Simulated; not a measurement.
# The self-interstitial Mo_i (8-fold void) in Na2MoO4 (Fd-3m) at charge 0, part 2 of 2

How does the lattice of Na2MoO4 (Fd-3m) respond to Mo_i (8-fold void) at charge 0, and which states lie at the filling edge? The model is a cell of 56 host atoms with 1 Mo put in.

Plane-wave PAW DFT, PBEsol; relaxation and single points of a defect supercell.

So far: The structure; Relaxing the atoms, PBEsol.

**2. Relaxing the atoms, PBEsol (continued)**

Level of this step: plane-wave PAW DFT, PBEsol; relaxation of all atoms of a defect supercell.

Step by step (22 of 41):

```
step  energy less that of the first step (eV)  largest force component (eV/Å)
   1                                   0.0000                          5.2411
   3                                  -6.7624                          1.2308
   5                                  -7.8195                          0.4237
   7                                  -8.0187                          0.2114
   9                                  -8.1908                          0.5319
  11                                  -8.7001                          0.8753
  12                                  -8.9410                          0.5954
  14                                  -9.5973                          0.6388
  16                                 -10.3937                          1.0193
  18                                 -11.2591                          1.5196
  20                                 -11.9954                          1.1609
  22                                 -12.3427                          0.4689
  24                                 -12.4046                          0.1503
  26                                 -12.4116                          0.0333
  28                                 -12.4130                          0.0200
  30                                 -12.4144                          0.0413
  31                                 -12.4152                          0.0229
  33                                 -12.4250                          0.1079
  35                                 -12.4449                          0.1939
  37                                 -12.4582                          0.1424
  39                                 -12.4625                          0.0227
  41                                 -12.4627                          0.0065
```

The atoms that moved most (Å, from the sites as typed, ahead of the random displacement, the mean shift of all atoms taken out):

```
atom      dx      dy      dz  length
Mo57   0.243   0.238  -2.668   2.690
 Na6   0.200  -0.257   0.630   0.709
Na15  -0.256   0.199   0.627   0.705
Mo17   0.071   0.072  -0.686   0.693
 O25  -0.399  -0.400   0.227   0.609
 O41  -0.298  -0.298   0.183   0.460
 O46  -0.055   0.106   0.430   0.446
 O33   0.205   0.208  -0.334   0.444
```

The largest force component ends at 0.0065 eV/Å, within the tolerance of 0.02 eV/Å. The energy fell by 12.46 eV, counted from the randomly displaced start.

Neighbours of Mo57 at the end:

```
atom  distance (Å)
 O41         1.892
 O38         1.940
 O31         1.941
 O28         2.272
Mo21         2.559
Mo17         2.572
 Na6         2.920
Na15         2.921
```

**3. Levels and charges at this geometry**

Defect states can disperse in a cell of this size, so the energy is taken again at a 2×2×2 shifted mesh, on the relaxed structure. This run also reports how far each state near the gap is spread.

The sampling is now a 2×2×2 shifted mesh.

Contents of q0.point/input.yaml:

```yaml
crystal:
  checkpoint: "../q0.relax_smeared.run"
  host: checkpoint
basis:
  ecutwfc: 420
  xc_grid: 2
hamiltonian:
  xc: pbesol
kpoints:
  mp_grid: { grid: [2, 2, 2], shift: [0.5, 0.5, 0.5] }
scf:
  occupations: { method: fermi_dirac, width: 0.01 }
  max_iter: 100
output:
  forces: true
  eigenvalues: true
  charged_corrections:
    epsilon: 2.94
    static_epsilon: 6.43
    defect_position: [0.0, 1.0, 0.0]
  eigenstates: { localisation: true }
  populations: true
  band_densities: [{ bands: [v1, v1] }, { bands: [c1, c1] }]
  write_density: true
  write_potential: true
  volumetric_format: npy
checkpoint:
  read: "../q0.relax_smeared.run"
  write: "../q0.point.run"
  compress: false
  write_wavefunctions: false
  write_every: 100000
```

The run is started by

```
$ dft run input.yaml --threads 4 --pin off --max-ram 7536MiB --backend cpu --events-out ev --progress --plain --runs-dir out
```

Numbers of over 12 decimals in the logs are rounded to 6 here.

Log:

```text
[...]
crystal.checkpoint: the structure is that of <dir>, a `relax` run, at its step 41: its result, under pbesol at a charge of 0 e; 57 atoms read, 0 with a starting moment; crystal.structure_sha256 for this input is
[...]
Crystal: 57 atoms, lattice volume = 750.032 Å³
Basis set: ecut = 420 eV, 14771 PW (Γ), exchange–correlation on 128×128×128 points (8 copies of the dense FFT grid, shifted against one another)
Bands: 288, of which v1, the nominal top of the filled ones, is band 231 counted from 1 (230 counted from 0)
Symmetry: 1 space group operations
[...]
k-points: 4 of 8 (time reversal used)
[...]
Stability of the state it starts from, as read at its close in the unpolarized treatment: not read negative (Ritz values of 1 − χ₀K, real part plus size of imaginary part, from 1.1 to 1.2, by its mixing steps under no symmetry)
[...]
iter 1 solved again at ethr=1.39e-7 eV; its pass at ethr=3.10e-3 eV (dr2=6.43e-4 eV) is discarded
[...]
SCF iter   8: F=-85667.707566 eV  HF=-85667.707566 eV  |F-HF|=8.93e-9  |Δ(HF+E_count)|=   7.92e-9  Δρ=1.60e-6  dr2=1.32e-8  ethr=2.16e-11  ⟨swp⟩=7.0  Hψ=5548  notcnv=0
SCF 1 converged in 8 iterations: F = -85667.707566 eV  dr2 = 1.32e-8
[...]
SCF converged after 8 iterations
Free energy (F): -85667.707566 eV
[...]
Internal energy: -85667.707566 eV  (E = F + TS)
E sigma→0 (E₀):  -85667.707566 eV
Fermi energy:    8.409314 eV
[...]
--- Forces (eV/Å), atoms counted from 1 ---
  atom   1  Na     0.00014947     0.00001944    -0.00057055
  atom   2  Na     0.00004710     0.00147607     0.00020164
  [... 3 atoms left out ...]
  atom   6  Na    -0.00214892     0.00067117    -0.00086923
  [... 5 atoms left out ...]
  atom  12  Na    -0.00018527    -0.00027452     0.00016998
  [... 2 atoms left out ...]
  atom  15  Na     0.00043079    -0.00198819    -0.00070953
  [... 12 atoms left out ...]
  atom  28  O      0.00433451     0.00399476    -0.00428118
  [... 4 atoms left out ...]
  atom  33  O      0.00065930     0.00021194     0.00054981
  [... 7 atoms left out ...]
  atom  41  O      0.00173182     0.00154500     0.00620635
  [... 4 atoms left out ...]
  atom  46  O      0.00262726    -0.00150990     0.00363689
  [... 8 atoms left out ...]
  atom  55  O     -0.00139359     0.00282849     0.00375354
  [... 1 atom left out ...]
  atom  57  Mo    -0.00502621    -0.00347135    -0.01258472
  max |Σ_I F_I| component: 2.11e-4 eV/Å
--- Band table (eV) ---
[...]
[... further k-points left out ...]
--- Löwdin populations: 57 sites ---
  site symbol       q [e]
     0     Na      8.2680
     1     Na      8.2595
  [... 3 atoms left out ...]
     5     Na      8.2664
  [... 5 atoms left out ...]
    11     Na      8.2652
  [... 2 atoms left out ...]
    14     Na      8.2661
  [... 12 atoms left out ...]
    27      O      6.7360
  [... 4 atoms left out ...]
    32      O      6.7170
  [... 7 atoms left out ...]
    40      O      6.7322
  [... 4 atoms left out ...]
    45      O      6.7037
  [... 8 atoms left out ...]
    54      O      6.7037
  [... 1 atom left out ...]
    56     Mo     13.2952
  spilling = 0.004662 (of n_electrons = 462.000000)
--- Band densities, each state counted as filled ---
  window                                       electrons  max residual (eV)  cut levels
  bands: [v1, v1]                               2.000000             3.4e-9           0
  bands: [c1, c1]                               2.000000             3.5e-5           0
```

The job ended after 65 s (4 threads of Arm Neoverse V1, shared host; peak memory 3.8 GiB; 4.2 min of CPU time).

Under PBEsol at a 2×2×2 shifted mesh the largest force component on this structure is 0.01 eV/Å.

From eigenstates.tsv, first k-point; energies on the run's zero. The participation number counts the atoms that a state is spread over, of 57; bands count from 0.

```
spin  band  energy (eV)  occupation  participation  largest share on  share
both   225        4.902        2.00            3.1               O52   0.54
both   226        5.178        2.00            4.1               O25   0.46
both   227        5.502        2.00            2.4               O25   0.61
both   228        7.100        2.00            4.4              Mo17   0.37
both   229        7.437        2.00            5.0              Mo57   0.33
both   230        8.158        2.00            4.1              Mo57   0.47
both   231        8.667        0.00            6.9              Mo24   0.25
both   232        8.992        0.00            8.7              Mo22   0.27
both   233        8.994        0.00           14.0              Mo23   0.17
both   234        9.112        0.00           17.8              Mo24   0.15
both   235        9.120        0.00           14.7              Mo24   0.14
```

Under PBEsol at the first k-point of a 2×2×2 shifted mesh, the highest filled state is spread over 4 of 57 atoms, and the lowest empty one, 0.51 eV above it, is spread over 7 of 57 atoms.

Löwdin populations of the atoms near the centre, and their excess over far atoms of the same element, which can also hold differences between inequivalent host sites (the log counts sites from 0):

```
atom  distance from the centre (Å)  electrons  excess
 O41                          1.72      6.732   0.040
Na12                          1.98      8.265   0.008
Na15                          1.99      8.266   0.009
 Na6                          2.00      8.266   0.009
 O28                          2.00      6.736   0.044
 Na1                          2.12      8.268   0.011
 O55                          2.35      6.704   0.011
 O46                          2.35      6.704   0.012
```

Smooth density of the highest filled band in the ac plane at fractional y = 0.000, through the centre, with atoms of Mo within 0.45 Å of it.

Ten steps, logarithmic in the rise over the least value, from '0' (-0.01 Å⁻³) to '9' (0.37 Å⁻³), each cell a mean:
```
2222222222222222222222222
2223222222222222222222222
2233222222222222222222222
2332222222222222222222333
2432222222222222222223455
6745443222222222222224688
8898643222222222222234689
7898643222222222222223577
0587532222222222222222343
2343222222222222222222222
2222222222222222222222222
2343322222222222222222221
3564322222222222222222333
4554222222222222222222355
3332222222222222222222355
2222222222222222222222233
2222222222222222222222222
2222222222222222222222222
2222222222222222222222222
2222222222222222222222222
2222222222222222222222222
2222222222222222222222222
2222222222222222222222222
2222222222222222222222222
```
Columns run along a (9.1 Å), rows up along c (9.1 Å). Atoms in or near the plane, at fractional coordinates: Mo at (0.01, 0.42), Mo at (0.50, 0.00), Mo at (0.03, 0.71).

Smooth density of the lowest empty band in the ac plane at fractional y = 0.000, through the centre, with atoms of Mo within 0.45 Å of it.

Ten steps, logarithmic in the rise over the least value, from '0' (0.00 Å⁻³) to '9' (0.24 Å⁻³), each cell a mean:
```
0000000000121100000000000
1000000000011000000000001
4321000000000000000000124
6532100000000000000001356
8621000000000000000012478
9631000000000011110012469
8740000000000112211000137
9753200000000122221000279
7665200000000012211000369
3343100000000001110000145
3121000000000000000010034
5110000000000000000000036
6321000000000000000000026
5432000000000000000001234
5411000000000000000001133
5410000000000000000000002
3200000000000000000000002
1000000000000000000000001
0000000000000000000000000
0000000000000000000000000
0000000000000000000000000
0000000000000000000000000
0000000000001110000000000
0000000000111110000000000
```
Columns run along a (9.1 Å), rows up along c (9.1 Å). Atoms in or near the plane, at fractional coordinates: Mo at (0.01, 0.42), Mo at (0.50, 0.00), Mo at (0.03, 0.71).

Electrostatic potential energy in the ac plane at fractional y = 0.000, through the centre, with atoms of Mo within 0.45 Å of it. With pseudopotentials it is smooth inside the atoms' cores, unlike the true potential.

Ten even steps from '_' (-57 eV) to '@' (11 eV), each cell a mean:
```
@@@@@@@@@@@@@@@@@@%%++______::##@@@@@@@@@@@@@@@@@@
@@@@@@@@@@@@@@@@@@@@##==::--**%%@@@@@@@@@@@@@@@@@@
@@@@@@@@@@@@@@@@@@@@@@%%####%%@@@@@@@@@@@@@@@@@@@@
%%%%@@@@@@@@@@@@@@@@@@@@@@@@@@@@@@@@@@@@@@@@@@@@@@
****##%%@@@@@@@@@@@@@@@@@@@@@@@@@@@@@@@@@@@@@@%%##
....==##@@@@@@@@@@@@@@@@@@@@@@@@@@@@@@@@@@@@@@##==
____::**@@@@@@@@@@@@@@@@@@@@@@@@@@@@@@@@@@@@@@**..
____::##@@@@@@@@@@@@@@@@@@@@@@@@@@@@@@@@@@@@@@**::
::--++%%@@@@@@@@@@@@@@@@@@@@@@@@@@@@@@@@@@@@@@%%++
####%%@@@@@@@@@@@@@@@@@@@@@@@@@@@@@@@@@@@@@@@@@@%%
%%%%%%@@@@@@@@@@@@@@@@@@@@@@@@@@@@@@@@@@@@@@@@%%%%
==++##@@@@@@@@@@@@@@@@@@@@@@@@@@@@@@@@@@@@@@@@##++
__..++%%@@@@@@@@@@@@@@@@@@@@@@@@@@@@@@@@@@@@%%==__
____--%%@@@@@@@@@@@@@@@@@@@@@@@@@@@@@@@@@@@@##--__
____==%%@@@@@@@@@@@@@@@@@@@@@@@@@@@@@@@@@@@@%%==__
--==##@@@@@@@@@@@@@@@@@@@@@@@@@@@@@@@@@@@@@@@@##==
%%%%@@@@@@@@@@@@@@@@@@@@@@@@@@@@@@@@@@@@@@@@@@@@%%
@@@@@@@@@@@@@@@@@@@@@@@@@@@@@@@@@@@@@@@@@@@@@@@@@@
@@@@@@@@@@@@@@@@@@@@@@@@@@@@@@@@@@@@@@@@@@@@@@@@@@
@@@@@@@@@@@@@@@@@@@@@@@@@@@@@@@@@@@@@@@@@@@@@@@@@@
@@@@@@@@@@@@@@@@@@@@@@%%%%%%@@@@@@@@@@@@@@@@@@@@@@
@@@@@@@@@@@@@@@@@@@@%%**==++##%%@@@@@@@@@@@@@@@@@@
@@@@@@@@@@@@@@@@@@%%**::____--##@@@@@@@@@@@@@@@@@@
@@@@@@@@@@@@@@@@@@%%==______..**@@@@@@@@@@@@@@@@@@
```
Columns run along a (9.1 Å; values clipped at the 3rd and 97th percentile), rows up along c (9.1 Å). Atoms in or near the plane, at fractional coordinates: Mo at (0.01, 0.42), Mo at (0.50, 0.00), Mo at (0.03, 0.71).

**4. Results**

- charge: 0
- total moment: none, the run has no spin polarisation
- energy gained in the first finished relaxation of this state as set up: 12.46 eV, from the start as set up
- largest displacement from the places given at the start: 2.69 Å
- neighbours of Mo57: O 1.89, O 1.94, O 1.94, O 2.27, Mo 2.56, Mo 2.57 Å
- highest filled state at the first k-point: spread over 4 of 57 atoms
- lowest empty state at the first k-point: 0.51 eV above it, spread over 7 of 57 atoms

What this shows: At charge 0 the cell relaxes by 12.46 eV from its start (a figure that depends in part on that start) in its first finished relaxation; after the last one (PBEsol) atoms stand up to 2.69 Å from the places given at the start; at the first k-point the highest filled state is spread over 4 of 57 atoms and the lowest empty one lies 0.51 eV above it. The energy fell by 12.463 eV from the randomly displaced start; against the sites as typed, Mo57 ends farthest off, by 2.69 Å, once the mean shift is taken out. Mo57 ends 2.69 Å from where it was put, so the defect's name tells the start alone. Fixed occupations did not converge here, and a width of 0.01 eV did. Keep in mind: PBEsol makes the gap too small and tends to spread out bound carriers.

[Logs are printed without paths, hosts, clocks, repeated set-up lines and the standing remarks that a program may print on its own settings, such as how far it seeks lower states.]

[Hosts, paths, dates, database ids (printed as entryN), source tags and the programs' standing remarks are cut or masked in the printed files.]

[A defect's name tells the site on which it was built; relaxed atoms can leave that site.]

[For some hosts the program warned that the k-mesh of the response run may be too coarse for force constants and the static dielectric constant; such warnings are not shown here.]
